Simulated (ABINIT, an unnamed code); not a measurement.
# InP (F-43m): one GW calculation in two programs, part 2 of 2

Wanted: a cross-check of GW on InP (F-43m) between programs and kinds of potentials.

ABINIT 10.8.3 and the unnamed code; PBE and many-body steps on it, plane waves. Known limits of the many-body steps: not at the basis limit; mesh may overstate the screening; no spin-orbit coupling; coarse k mesh.

So far. Step 4 (ABINIT, norm-conserving, Godby-Needs plasmon pole): The gap on the mesh goes from 0.69 eV to 1.35 eV, a correction of +0.66 eV. Step 5 (unnamed code, norm-conserving, Godby-Needs plasmon pole): Against G0W0 in ABINIT (4×4×4 mesh, 145 bands, screening to 176.9 eV, Godby-Needs plasmon pole), the gap moves by −0.062 eV.

## 6. The unnamed code, PAW, contour deformation

This step: G0W0 on PBE, plane waves, PAW.

Input file input.yaml:

```yaml
crystal:
  lattice:
    - [0.0, 2.93435, 2.93435]
    - [2.93435, 0.0, 2.93435]
    - [2.93435, 2.93435, 0.0]
  atoms:
    - { symbol: In, position: [0.0, 0.0, 0.0] }
    - { symbol: P, position: [0.25, 0.25, 0.25] }
kpoints:
  mp_grid: { grid: [4, 4, 4] }
hamiltonian:
  xc: pbe
scf:
  occupations: { method: fixed }
gw:
  n_empty_bands: 132
  ecut_chi: 176.87
  qp_bands: [v2, c2]
  qp_kpoints: [[0.0, 0.0, 0.0]]
  screening: { model: contour_deformation }
```

Started as:

```bash
dft run input.yaml --threads 8 --pin off --max-ram 14745MiB --backend cpu --events-out ev --progress --plain --runs-dir out
```

Numbers of over 12 decimals in the logs are rounded to 6 here.

The program printed:

```text
[...]
Crystal: 2 atoms, lattice volume = 50.532 Å³
Basis set: ecut = 420 eV, 965 PW (Γ)
Bands: 13, of which v1, the nominal top of the filled ones, is band 9 counted from 1 (8 counted from 0)
Symmetry: 24 space group operations
[...]
k-points: 8 of 64 (time reversal used)
[...]
SCF iter   1: F=—  HF=-6353.877949 eV  |F-HF|=—  |Δ(HF+E_count)|=         —  Δρ=1.16e-3  dr2=4.49e-4  ethr=1.77e-3  ⟨swp⟩=5.1  Hψ=563  notcnv=0  defer=12
[...]
SCF iter   7: F=-6353.876623 eV  HF=-6353.876623 eV  |F-HF|=5.53e-8  |Δ(HF+E_count)|=   7.45e-7  Δρ=1.37e-5  dr2=6.22e-8  ethr=5.56e-10  ⟨swp⟩=5.9  Hψ=609  notcnv=0
SCF 1 converged in 7 iterations: F = -6353.876623 eV  dr2 = 6.22e-8
[...]
NSCF: frozen V_eff on 8 k-points
G₀W₀ screening: q 1/8
[... further progress lines ...]
[...]
SCF converged after 7 iterations
Free energy (F): -6353.876623 eV
[...]
Internal energy: -6353.876623 eV  (E = F + TS)
E sigma→0 (E₀):  -6353.876623 eV
Fermi energy:    6.990240 eV
[...]
--- Band table (eV; the first three rows and the last of 8) ---
  k-point 0: bands = [... 5 lower, -4.5049, 6.9902, 6.9902, 6.9902, 7.6706, 11.0487, 11.0487, 11.0487]
  k-point 1: bands = [... 5 lower, -3.8320, 3.5455, 6.4328, 6.4328, 8.7585, 11.7486, 11.7486, 12.2908]
  k-point 2: bands = [... 5 lower, -2.7894, 1.2611, 6.0190, 6.0190, 8.4639, 11.7691, 11.7691, 14.0747]
  k-point 7: bands = [... 5 lower, -2.0576, 1.3834, 4.0433, 4.0825, 11.2656, 11.3420, 12.5224, 13.1805]
--- G₀W₀: contour deformation, 7 samples at zero and on the imaginary axis and 2 off it, 64 q-points, 132 empty bands' worth ---
[...]
bands read: the sum over 141 bands ends inside a degenerate multiplet in 2 slots, whose members it reads at an even weight; the widest, k=1: bands 141 to 142 (counted from 1) at 1/2 each
[...]
0     8      6.9902   -16.8972     1.4179   -15.0646  0.7329     6.5664     6.5756  root
     0     9      6.9902   -16.8972     1.4179   -15.0646  0.7329     6.5664     6.5756  root
     0    10      7.6706    -9.9849    -3.9990   -14.0780  0.7531     7.7650     7.7647  root
     0    11     11.0487    -7.0347    -4.4070   -11.5499  0.7451    11.1575    11.1570  root
```

Wall time 5.9 s (8 threads of Intel Xeon Platinum 8259CL at 2.50GHz (Skylake/Cascade Lake), shared host); peak memory 0.8 GiB; 29 s of CPU time.

Numbers from this step:

* G0W0 gap on the points computed: 1.189 eV
* starting gap on the mesh: 0.6804 eV
* Z at the valence top: 0.7329
* Z at the conduction bottom: 0.7531
* k of the valence top: 0, 0, 0
* k of the conduction bottom: 0, 0, 0
* gap by the linearised equation: 1.199 eV

Against G0W0 in ABINIT (4×4×4 mesh, 145 bands, screening to 176.9 eV, Godby-Needs plasmon pole), the gap moves by −0.159 eV.

## 7. The unnamed code, norm-conserving, contour deformation

This step: G0W0 on PBE, plane waves, norm-conserving pseudopotentials.

Edit input.yaml of step 6 so:

```diff
@@ -12,2 +12,3 @@
   xc: pbe
+  pseudopotentials: { kind: nc, accuracy: stringent }
 scf:
@@ -20 +21,4 @@
   screening: { model: contour_deformation }
+  pair_densities: pseudo
+basis:
+  ecutwfc: 897.98
```

The program printed:

```text
[...]
Crystal: 2 atoms, lattice volume = 50.532 Å³
Basis set: ecut = 897.98 eV, 3119 PW (Γ)
Bands: 17, of which v1, the nominal top of the filled ones, is band 13 counted from 1 (12 counted from 0)
Symmetry: 24 space group operations
[...]
k-points: 8 of 64 (time reversal used)
[...]
k-point 7: bands = [... 9 lower, -0.7540, 2.6933, 5.3514, 5.3919, 12.5783, 12.6549, 13.8341, 14.4962]
[...]
0    12      8.2987   -14.8922     1.4637   -12.8924  0.7312     7.7435     7.7625  root
     0    13      8.2987   -14.8922     1.4637   -12.8924  0.7312     7.7435     7.7625  root
     0    14      8.9748    -7.7406    -3.9976   -11.7361  0.7515     8.9728     8.9728  root
     0    15     12.3595    -6.3171    -4.3696   -10.7792  0.7447    12.4524    12.4520  root
[key lines of the parts left out:]
SCF converged after 7 iterations
Free energy (F): -5615.840884 eV
Fermi energy:    8.298717 eV
```

Run time: 8.2 s. Hardware: 8 threads; peak memory 1.2 GiB.

Numbers from this step:

| Quantity | Value |
| --- | --- |
| G0W0 gap on the points computed | 1.210 eV |
| starting gap on the mesh | 0.6761 eV |
| k of the valence top | 0, 0, 0 |
| k of the conduction bottom | 0, 0, 0 |
| gap by the linearised equation | 1.229 eV |

Against G0W0 in the unnamed code (4×4×4 mesh, 141 bands, screening to 176.87 eV, contour deformation), the gap moves by +0.021 eV.

## 8. The runs together

Times are wall times on the hardware named with each run, good to a factor of about two. A run's time includes the screening step that it read.

| run | mesh | bands | screening cutoff (eV) | DFT gap (eV) | gap on the mesh (eV) | direct (eV) | ε∞ used | time |
| --- | --- | --- | --- | --- | --- | --- | --- | --- |
| ABINIT, norm-conserving, Godby-Needs plasmon pole | 4×4×4 | 145 | 176.9 | 0.688 | 1.348 | 1.348 | 47.20 | - |
| unnamed code, norm-conserving, Godby-Needs plasmon pole | 4×4×4 | 145 | 176.87 | 0.676 | 1.286 | - | 47.56 | 5.4 s |
| unnamed code, PAW, contour deformation | 4×4×4 | 141 | 176.87 | 0.680 | 1.189 | - | 46.91 | 5.9 s |
| unnamed code, norm-conserving, contour deformation | 4×4×4 | 145 | 176.87 | 0.676 | 1.210 | - | 47.56 | 8.2 s |

## 9. Results

* ABINIT, norm-conserving, Godby-Needs plasmon pole: 1.348 eV
* the unnamed code, norm-conserving, Godby-Needs plasmon pole: 1.286 eV
* the unnamed code, PAW, contour deformation: 1.189 eV
* the unnamed code, norm-conserving, contour deformation: 1.210 eV
* known limits: not at the basis limit; mesh may overstate the screening; no spin-orbit coupling; coarse k mesh

unnamed code, norm-conserving, Godby-Needs plasmon pole lies −0.062 eV from ABINIT, norm-conserving, Godby-Needs plasmon pole; the starts differ by −0.011 eV and the shifts by −0.050 eV. The unnamed code, PAW, contour deformation lies −0.159 eV from ABINIT, norm-conserving, Godby-Needs plasmon pole; the starts differ by −0.007 eV and the shifts by −0.152 eV. The unnamed code solves the quasiparticle equation for its root while ABINIT linearises it; linearised, the unnamed code gives 1.199 eV, −0.149 eV from ABINIT. The unnamed code, norm-conserving, contour deformation lies −0.138 eV from ABINIT, norm-conserving, Godby-Needs plasmon pole; the starts differ by −0.011 eV and the shifts by −0.126 eV. The unnamed code solves the quasiparticle equation for its root while ABINIT linearises it; linearised, the unnamed code gives 1.229 eV, −0.119 eV from ABINIT. Rows with PAW differ in potentials and in the treatment of core-valence exchange; only pairs with norm-conserving files and the same frequency model test the programs themselves. The unnamed code builds its density on the GW mesh itself and its time holds the whole chain; ABINIT read a density from a denser mesh. Bands and cutoff are finite, so the gap is not at the basis limit. The miss can reach some tenths of an eV and take either sign; the mesh is an error of its own. In the G0W0 runs levels were corrected at 1 k point alone, so a gap called «on the mesh» is the least over those, and an edge elsewhere would be missed. The 4×4×4 mesh is coarse for this cell (its supercell is 17 Å along the shortest edge). The RPA ε∞ on it, from the PBE start, is 47.56; such meshes misread the long-range screening, most where the gap is narrow. The RPA ε∞ on this mesh reaches over 25; with a narrow direct gap a coarse mesh can overstate it, and the correction is then too small. The many-body steps are scalar-relativistic: spin-orbit coupling is not in them.

[Paths, hosts, dates, memory and timing lines, banners, echoed tables and standing remarks are left out of the program output.]

[Logs are printed without paths, hosts, clocks, repeated set-up lines and the standing remarks that a program may print on its own settings, such as how far it seeks lower states.]

[Runs of the session that timed out or met a known fault of the program may be left out.]

[Hosts, paths, dates, database ids (printed as entryN), source tags and the programs' standing remarks are cut or masked in the printed files.]

[G0W0 gaps are taken among the corrected bands and points alone; a level outside them can change the order at an edge.]

[Where the unnamed code stands beside ABINIT at settings called matched, ABINIT's density can come from a denser mesh and the files from another edition; pairs whose starting gaps differed by over 0.03 eV were left out, so agreement reads better than it is.]
